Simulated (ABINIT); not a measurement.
# RbCl (Pm-3m): G0W0 in ABINIT against the plane-wave cutoff, part 2 of 2

Aim: move the plane-wave cutoff of a G0W0 run on RbCl (Pm-3m) over a wide range.

ABINIT 10.8.3; LDA and many-body steps on it, plane waves. Known limits of the many-body steps: not at the basis limit; no spin-orbit coupling; coarse k mesh.

So far. Step 5 (Empty states on the mesh, 2×2×2 mesh, 37 bands): On this mesh the gap is 4.524 eV. Step 6 (Screening, 2×2×2 mesh, 33 bands, screening to 106.1 eV): Local fields lower ε∞ by 14 %. On a Γ-centred mesh this coarse the value itself is usually too large, while a short band sum pulls it down.

## (8) Screening, 2×2×2 mesh, 33 bands, screening to 106.1 eV

This step: RPA screening on LDA, plane waves, norm-conserving pseudopotentials.

run.abi

```
acell 3*1.0 Angstrom
rprim 
  3.935970510000 0.000000000000 0.000000000000
  0.000000000000 3.935970510000 0.000000000000
  0.000000000000 0.000000000000 3.935970510000
ntypat 2
znucl 37 17
natom 2
typat 1 2
xred 
  0.000000000000 0.000000000000 0.000000000000
  0.500000000000 0.500000000000 0.500000000000
pp_dirpath "pseudos"
pseudos "Rb.upf, Cl.upf"
ecut 19
ngkpt 2 2 2
nshiftk 1
shiftk 0 0 0
kptopt 1
chksymbreak 0
istwfk *1
occopt 1
irdwfk 1
optdriver 3
nband 33
ecuteps 3.9
inclvkb 2
awtr 1
symchi 1
indata_prefix "in"
outdata_prefix "out"
tmpdata_prefix "tmp"
```

On the command line:

```console
$ OMP_NUM_THREADS=1 mpirun -n 4 abinit run.abi > log
```

Numbers of over 12 decimals in the logs are rounded to 6 here.

The log of the run:

```text
.Version 10.8.3 of ABINIT. v10.8.2 released Aug 2026.

 Symmetries : space group Pm -3 m (#221); Bravais cP (primitive cubic)
[... echo of the input left out ...]
== DATASET  1 ==================================================================
-   mpi_nproc: 4, omp_nthreads: 1 (-1 if OMP is not activated)

--- !DatasetInfo
iteration_state: {dtset: 1, }
dimensions: {natom: 2, nkpt: 4, mband: 33, nsppol: 1, nspinor: 1, nspden: 1, mpw: 1654, }
cutoff_energies: {ecut:  19.0, pawecutdg:  -1.0, }
electrons: {nelect:   1.60000000E+01, charge:   0.00000000E+00, occopt:   1.00000000E+00, tsmear:   1.00000000E-02, }

 SCREENING: Calculation of the susceptibility and dielectric matrices

 Based on a program developped by R.W. Godby, V. Olevano, G. Onida, and L. Reining.
 Incorporated in ABINIT by V. Olevano, G.-M. Rignanese, and M. Torrent.
.Using double precision arithmetic ; gwpc =  8

[... cell and pseudopotentials left out ...]
--------------------------------------------------------------------------------

 ==== K-mesh for the wavefunctions ====
 Number of points in the irreducible wedge :     4
[... list of points left out ...]
 Together with 48 symmetry operations and time-reversal symmetry
 yields     8 points in the full Brillouin Zone.

 ==== Q-mesh for the screening function ====
 Number of points in the irreducible wedge :     4
[... list of points left out ...]
 Together with 48 symmetry operations and time-reversal symmetry
 yields     8 points in the full Brillouin Zone.

 setmesh: FFT mesh size selected  =    24x   24x   24
          total number of points  =        13824

 vcoul_init : cutoff-mode = AUXILIARY_FUNCTION
 q-points for optical limit:   1
     1)      0.000010    0.000020    0.000030

- screening: taking advantage of time-reversal symmetry
- Maximum band index for partially occupied states nbvw = 8
- Remaining bands to be divided among processors   nbcw = 25
- Number of bands treated by each node ~6

 Number of electrons calculated from density =   16.0000; Expected =   16.0000
 average of density, n =  0.038884
 r_s =    1.8311
 omega_plasma =   19.0213 [eV]

 calculating chi0 at frequencies [eV] :
  1    0.000000E+00    0.000000E+00
  2    0.000000E+00    1.902127E+01

--------------------------------------------------------------------------------
  q-point number  1        q = ( 0.000000, 0.000000, 0.000000) [r.l.u.]
--------------------------------------------------------------------------------
[... chi0 elements left out ...]
 For q-point:  0.000010 0.000020 0.000030
  dielectric constant =   3.1272
  dielectric constant without local fields =   3.6167

  Average fulfillment of the sum rule on Im[epsilon] for q-point    1 :     47.44  [%]
[... wings left out ...]
  q-point number  2        q = ( 0.500000, 0.000000, 0.000000) [r.l.u.]
--------------------------------------------------------------------------------
[... chi0 elements left out ...]
  Average fulfillment of the sum rule on Im[epsilon] for q-point    2 :     64.03  [%]

 [... 2 further q-points ...]
```

Run time: 2.1 s. Hardware: 4 MPI ranks of Arm Neoverse V2, shared host; peak memory 0.09 GiB; 8.3 s of CPU time.

Numbers from this step:

```yaml
eps_infinity_with_local_fields_on_this_mesh_along_the_program_s_q_direction: 3.127
the_same_without_local_fields: 3.617
plasma_frequency: 19.02 eV
plane_waves_in_the_screening_matrix: 147
```

## (9) 19 Ha

The self-energy is evaluated for the states that the input lists, and the levels follow from it, in one-shot runs by the linearised quasiparticle equation.

This step: G0W0 on LDA, plane waves, norm-conserving pseudopotentials.

run.abi: that of step 8 with these lines changed.

```diff
@@ -23,8 +23,17 @@
 irdwfk 1
-optdriver 3
+optdriver 4
 nband 33
+gwcalctyp 0
+ecutsigx 19
+symsigma 1
+nkptgw 2
+kptgw 
+  0.5000000000 0.5000000000 0.0000000000
+  0.0000000000 0.0000000000 0.0000000000
+bdgw 
+  6 10
+  6 11
 ecuteps 3.9
-inclvkb 2
-awtr 1
-symchi 1
+irdscr 1
+ppmodel 1
 indata_prefix "in"
```

The log of the run:

```text
.Version 10.8.3 of ABINIT. v10.8.2 released Aug 2026.

 Symmetries : space group Pm -3 m (#221); Bravais cP (primitive cubic)
[... echo of the input left out ...]
== DATASET  1 ==================================================================
-   mpi_nproc: 4, omp_nthreads: 1 (-1 if OMP is not activated)

--- !DatasetInfo
iteration_state: {dtset: 1, }
dimensions: {natom: 2, nkpt: 4, mband: 33, nsppol: 1, nspinor: 1, nspden: 1, mpw: 1654, }
cutoff_energies: {ecut:  19.0, pawecutdg:  -1.0, }
electrons: {nelect:   1.60000000E+01, charge:   0.00000000E+00, occopt:   1.00000000E+00, tsmear:   1.00000000E-02, }

 SIGMA: Calculation of the GW corrections

 Based on a program developped by R.W. Godby, V. Olevano, G. Onida, and L. Reining.
 Incorporated in ABINIT by V. Olevano, G.-M. Rignanese, and M. Torrent.
.Using double precision arithmetic ; gwpc =  8

[... cell and pseudopotentials left out ...]
--------------------------------------------------------------------------------

 ==== K-mesh for the wavefunctions ====
 Number of points in the irreducible wedge :     4
[... list of points left out ...]
 Together with 48 symmetry operations and time-reversal symmetry
 yields     8 points in the full Brillouin Zone.

 ==== Q-mesh for screening function ====
 Number of points in the irreducible wedge :     4
[... list of points left out ...]
 Together with 48 symmetry operations and time-reversal symmetry
 yields     8 points in the full Brillouin Zone.

 vcoul_init : cutoff-mode = AUXILIARY_FUNCTION
 q-points for optical limit:   1
     1)      0.000010    0.000020    0.000030
 setmesh: FFT mesh size selected  =    30x   30x   30
          total number of points  =        27000

 Number of electrons calculated from density =   16.0000; Expected =   16.0000
[...]
number of omega for Sigma on real axis              0
 max omega for Sigma on real axis  [eV]           0.00
 zcut for avoiding poles [eV]                     0.10

 EPSILON^-1 parameters (SCR file):
 dimension of the eps^-1 matrix on file            147
 dimension of the eps^-1 matrix used               147
 number of plane-waves for wavefunctions          1647
 number of bands                                    33
 number of q-points in IBZ                           4
 number of frequencies                               2
 number of real frequencies                          1
 number of imag frequencies                          1

 matrix elements of self-energy operator (all in [eV])

 Perturbative Calculation

--- !SelfEnergy_ee
iteration_state: {dtset: 1, }
kpoint     : [   0.500,    0.500,    0.000, ]
spin       : 1
KS_gap     :    5.837
QP_gap     :    8.757
Delta_QP_KS:    2.920
data: !SigmaeeData |
     Band     E0 <VxcDFT>   SigX SigC(E0)      Z dSigC/dE  Sig(E)    E-E0       E
        6  -1.323 -13.409 -17.764   2.875   0.802  -0.246 -14.596  -1.187  -2.511
        7  -1.323 -13.409 -17.764   2.875   0.802  -0.246 -14.596  -1.187  -2.511
        8  -0.459 -14.132 -18.524   2.965   0.803  -0.246 -15.278  -1.146  -1.605
[...]
--- !SelfEnergy_ee
iteration_state: {dtset: 1, }
kpoint     : [   0.000,    0.000,    0.000, ]
spin       : 1
KS_gap     :    4.620
QP_gap     :    7.351
Delta_QP_KS:    2.731
data: !SigmaeeData |
     Band     E0 <VxcDFT>   SigX SigC(E0)      Z dSigC/dE  Sig(E)    E-E0       E
[...]
10   5.467  -8.181  -3.334  -2.714   0.861  -0.161  -6.344   1.838   7.305
       11   5.467  -8.181  -3.334  -2.714   0.861  -0.161  -6.344   1.838   7.305

== END DATASET(S) ==============================================================
================================================================================

 -outvars: echo values of variables after computation  --------
           etotal      0.0000000000E+00
            nband          33
             nkpt           4
          spgroup         221
 [... the other variables as echoed above ...]

 Calculation completed.
```

The job ended after 2.4 s (4 MPI ranks; peak memory 0.1 GiB).

This step gave:

* G0W0 gap on the points computed: 7.259 eV
* starting gap on the mesh: 4.524 eV
* k of the valence top: 0.5, 0.5, 0
* k of the conduction bottom: 0, 0, 0
* Z at the valence top: 0.803
* Z at the conduction bottom: 0.858
* least direct G0W0 gap on the computed points: 7.351 eV

The gap on the mesh goes from 4.52 eV to 7.26 eV, a correction of +2.74 eV.

## (10) Screening, 2×2×2 mesh, 33 bands, screening to 106.1 eV

This step: RPA screening on LDA, plane waves, norm-conserving pseudopotentials.

run.abi: that of step 9 with these lines changed.

```diff
@@ -14,3 +14,3 @@
 pseudos "Rb.upf, Cl.upf"
-ecut 19
+ecut 24
 ngkpt 2 2 2
@@ -23,17 +23,8 @@
 irdwfk 1
-optdriver 4
+optdriver 3
 nband 33
-gwcalctyp 0
-ecutsigx 19
-symsigma 1
-nkptgw 2
-kptgw 
-  0.5000000000 0.5000000000 0.0000000000
-  0.0000000000 0.0000000000 0.0000000000
-bdgw 
-  6 10
-  6 11
 ecuteps 3.9
-irdscr 1
-ppmodel 1
+inclvkb 2
+awtr 1
+symchi 1
 indata_prefix "in"
```

The log of the run:

```text
.Version 10.8.3 of ABINIT. v10.8.2 released Aug 2026.

 Symmetries : space group Pm -3 m (#221); Bravais cP (primitive cubic)
[... echo of the input left out ...]
== DATASET  1 ==================================================================
-   mpi_nproc: 4, omp_nthreads: 1 (-1 if OMP is not activated)

--- !DatasetInfo
iteration_state: {dtset: 1, }
dimensions: {natom: 2, nkpt: 4, mband: 33, nsppol: 1, nspinor: 1, nspden: 1, mpw: 2360, }
cutoff_energies: {ecut:  24.0, pawecutdg:  -1.0, }
[...]
--------------------------------------------------------------------------------
[... chi0 elements left out ...]
 For q-point:  0.000010 0.000020 0.000030
  dielectric constant =   3.1266
  dielectric constant without local fields =   3.6157

  Average fulfillment of the sum rule on Im[epsilon] for q-point    1 :     47.42  [%]
[... wings left out ...]
  q-point number  2        q = ( 0.500000, 0.000000, 0.000000) [r.l.u.]
--------------------------------------------------------------------------------
[... chi0 elements left out ...]
  Average fulfillment of the sum rule on Im[epsilon] for q-point    2 :     63.95  [%]

 [... 2 further q-points ...]
```

Wall time 2.2 s (4 MPI ranks); peak memory 0.09 GiB.

This step gave:

```yaml
eps_infinity_with_local_fields_on_this_mesh_along_the_program_s_q_direction: 3.127
the_same_without_local_fields: 3.616
plasma_frequency: 19.02 eV
plane_waves_in_the_screening_matrix: 147
```

## (11) 24 Ha

This step: G0W0 on LDA, plane waves, norm-conserving pseudopotentials.

run.abi: that of step 10 with these lines changed.

```diff
@@ -23,8 +23,17 @@
 irdwfk 1
-optdriver 3
+optdriver 4
 nband 33
+gwcalctyp 0
+ecutsigx 24
+symsigma 1
+nkptgw 2
+kptgw 
+  0.5000000000 0.5000000000 0.0000000000
+  0.0000000000 0.0000000000 0.0000000000
+bdgw 
+  6 10
+  6 11
 ecuteps 3.9
-inclvkb 2
-awtr 1
-symchi 1
+irdscr 1
+ppmodel 1
 indata_prefix "in"
```

The log of the run:

```text
.Version 10.8.3 of ABINIT. v10.8.2 released Aug 2026.

 Symmetries : space group Pm -3 m (#221); Bravais cP (primitive cubic)
[... echo of the input left out ...]
== DATASET  1 ==================================================================
-   mpi_nproc: 4, omp_nthreads: 1 (-1 if OMP is not activated)

--- !DatasetInfo
iteration_state: {dtset: 1, }
dimensions: {natom: 2, nkpt: 4, mband: 33, nsppol: 1, nspinor: 1, nspden: 1, mpw: 2360, }
cutoff_energies: {ecut:  24.0, pawecutdg:  -1.0, }
[...]
Band     E0 <VxcDFT>   SigX SigC(E0)      Z dSigC/dE  Sig(E)    E-E0       E
[...]
10   5.467  -8.181  -3.334  -2.714   0.861  -0.161  -6.344   1.838   7.305
       11   5.467  -8.181  -3.334  -2.714   0.861  -0.161  -6.344   1.838   7.305

== END DATASET(S) ==============================================================
================================================================================

 -outvars: echo values of variables after computation  --------
           etotal      0.0000000000E+00
            nband          33
             nkpt           4
          spgroup         221
 [... the other variables as echoed above ...]

 Calculation completed.
```

Elapsed: 2.5 s, on 4 MPI ranks; peak memory 0.11 GiB; 9.5 s of CPU time.

Numbers from this step:

| Quantity | Value |
| --- | --- |
| G0W0 gap on the points computed | 7.261 eV |
| starting gap on the mesh | 4.524 eV |
| k of the valence top | 0.5, 0.5, 0 |
| k of the conduction bottom | 0, 0, 0 |
| least direct G0W0 gap on the computed points | 7.352 eV |

Against the run before, the gap moves by +0.002 eV.

## (12) Screening, 2×2×2 mesh, 33 bands, screening to 106.1 eV

This step: RPA screening on LDA, plane waves, norm-conserving pseudopotentials.

run.abi: that of step 11 with these lines changed.

```diff
@@ -14,3 +14,3 @@
 pseudos "Rb.upf, Cl.upf"
-ecut 24
+ecut 30
 ngkpt 2 2 2
@@ -23,17 +23,8 @@
 irdwfk 1
-optdriver 4
+optdriver 3
 nband 33
-gwcalctyp 0
-ecutsigx 24
-symsigma 1
-nkptgw 2
-kptgw 
-  0.5000000000 0.5000000000 0.0000000000
-  0.0000000000 0.0000000000 0.0000000000
-bdgw 
-  6 10
-  6 11
 ecuteps 3.9
-irdscr 1
-ppmodel 1
+inclvkb 2
+awtr 1
+symchi 1
 indata_prefix "in"
```

The log of the run:

```text
.Version 10.8.3 of ABINIT. v10.8.2 released Aug 2026.

 Symmetries : space group Pm -3 m (#221); Bravais cP (primitive cubic)
[... echo of the input left out ...]
== DATASET  1 ==================================================================
-   mpi_nproc: 4, omp_nthreads: 1 (-1 if OMP is not activated)

--- !DatasetInfo
iteration_state: {dtset: 1, }
dimensions: {natom: 2, nkpt: 4, mband: 33, nsppol: 1, nspinor: 1, nspden: 1, mpw: 3239, }
cutoff_energies: {ecut:  30.0, pawecutdg:  -1.0, }
[...]
--------------------------------------------------------------------------------
[... chi0 elements left out ...]
 For q-point:  0.000010 0.000020 0.000030
  dielectric constant =   3.1261
  dielectric constant without local fields =   3.6151

  Average fulfillment of the sum rule on Im[epsilon] for q-point    1 :     47.42  [%]
[... wings left out ...]
  q-point number  2        q = ( 0.500000, 0.000000, 0.000000) [r.l.u.]
--------------------------------------------------------------------------------
[... chi0 elements left out ...]
  Average fulfillment of the sum rule on Im[epsilon] for q-point    2 :     64.00  [%]

 [... 2 further q-points ...]
```

It took 2.3 s on 4 MPI ranks; peak memory 0.1 GiB.

This step gave:

| Quantity | Value |
| --- | --- |
| ε∞ with local fields, on this mesh, along the program's q direction | 3.126 |
| the same without local fields | 3.615 |
| plasma frequency | 19.02 eV |
| plane waves in the screening matrix | 147 |

## (13) 30 Ha

This step: G0W0 on LDA, plane waves, norm-conserving pseudopotentials.

run.abi: that of step 12 with these lines changed.

```diff
@@ -23,8 +23,17 @@
 irdwfk 1
-optdriver 3
+optdriver 4
 nband 33
+gwcalctyp 0
+ecutsigx 30
+symsigma 1
+nkptgw 2
+kptgw 
+  0.5000000000 0.5000000000 0.0000000000
+  0.0000000000 0.0000000000 0.0000000000
+bdgw 
+  6 10
+  6 11
 ecuteps 3.9
-inclvkb 2
-awtr 1
-symchi 1
+irdscr 1
+ppmodel 1
 indata_prefix "in"
```

The log of the run:

```text
.Version 10.8.3 of ABINIT. v10.8.2 released Aug 2026.

 Symmetries : space group Pm -3 m (#221); Bravais cP (primitive cubic)
[... echo of the input left out ...]
== DATASET  1 ==================================================================
-   mpi_nproc: 4, omp_nthreads: 1 (-1 if OMP is not activated)

--- !DatasetInfo
iteration_state: {dtset: 1, }
dimensions: {natom: 2, nkpt: 4, mband: 33, nsppol: 1, nspinor: 1, nspden: 1, mpw: 3239, }
cutoff_energies: {ecut:  30.0, pawecutdg:  -1.0, }
[...]
Band     E0 <VxcDFT>   SigX SigC(E0)      Z dSigC/dE  Sig(E)    E-E0       E
[...]
10   5.467  -8.181  -3.334  -2.714   0.861  -0.161  -6.343   1.838   7.305
       11   5.467  -8.181  -3.334  -2.714   0.861  -0.161  -6.343   1.838   7.305

== END DATASET(S) ==============================================================
================================================================================

 -outvars: echo values of variables after computation  --------
           etotal      0.0000000000E+00
            nband          33
             nkpt           4
          spgroup         221
 [... the other variables as echoed above ...]

 Calculation completed.
```

Elapsed: 2.5 s, on 4 MPI ranks; peak memory 0.13 GiB; 9.7 s of CPU time.

This step gave:

| Quantity | Value |
| --- | --- |
| G0W0 gap on the points computed | 7.261 eV |
| starting gap on the mesh | 4.524 eV |
| k of the valence top | 0.5, 0.5, 0 |
| k of the conduction bottom | 0, 0, 0 |
| least direct G0W0 gap on the computed points | 7.352 eV |

Against the run before, the gap moves by +0.000 eV.

## (14) The runs together

Times are wall times on 4 MPI ranks of Arm Neoverse V2, shared host, good to a factor of about two. A run's time includes the screening step that it read.

```
  run   mesh  bands  screening cutoff (eV)  DFT gap (eV)  gap on the mesh (eV)  direct (eV)  ε∞ used   time
14 Ha  2×2×2     33                  106.1         4.555                 7.296        7.387     3.11  4.2 s
19 Ha  2×2×2     33                  106.1         4.524                 7.259        7.351     3.13  4.5 s
24 Ha  2×2×2     33                  106.1         4.524                 7.261        7.352     3.13  4.7 s
30 Ha  2×2×2     33                  106.1         4.524                 7.261        7.352     3.13  4.8 s
```

## (15) Summary of results

| Item | Value |
| --- | --- |
| 14 Ha | 7.296 eV |
| 19 Ha | 7.259 eV |
| 24 Ha | 7.261 eV |
| 30 Ha | 7.261 eV |
| known limits | not at the basis limit; no spin-orbit coupling; coarse k mesh |

What this shows: The setting moved: plane-wave cutoff. From 14 Ha to 30 Ha the gap moves by −0.04 eV. It holds to 0.03 eV from 19 Ha on. Bands and screening cutoff are coupled, so a series along one setting does not show full convergence. Bands and cutoff are finite, so the gap is not at the basis limit. The miss can reach some tenths of an eV and take either sign; the mesh is an error of its own. In the G0W0 runs levels were corrected at 2 k points alone, so a gap called «on the mesh» is the least over those, and an edge elsewhere would be missed. The 2×2×2 mesh is coarse for this cell, which bears on the long-range parts of exchange and screening. The many-body steps are scalar-relativistic: spin-orbit coupling is not in them.

[Paths, hosts, dates, memory and timing lines, banners, echoed tables and standing remarks are left out of the program output.]

[Logs are printed without paths, hosts, clocks, repeated set-up lines and the standing remarks that a program may print on its own settings, such as how far it seeks lower states.]

[Runs of the session that timed out or met a known fault of the program may be left out.]

[Hosts, paths, dates, database ids (printed as entryN), source tags and the programs' standing remarks are cut or masked in the printed files.]

[G0W0 gaps are taken among the corrected bands and points alone; a level outside them can change the order at an edge.]

[Where the unnamed code stands beside ABINIT at settings called matched, ABINIT's density can come from a denser mesh and the files from another edition; pairs whose starting gaps differed by over 0.03 eV were left out, so agreement reads better than it is.]
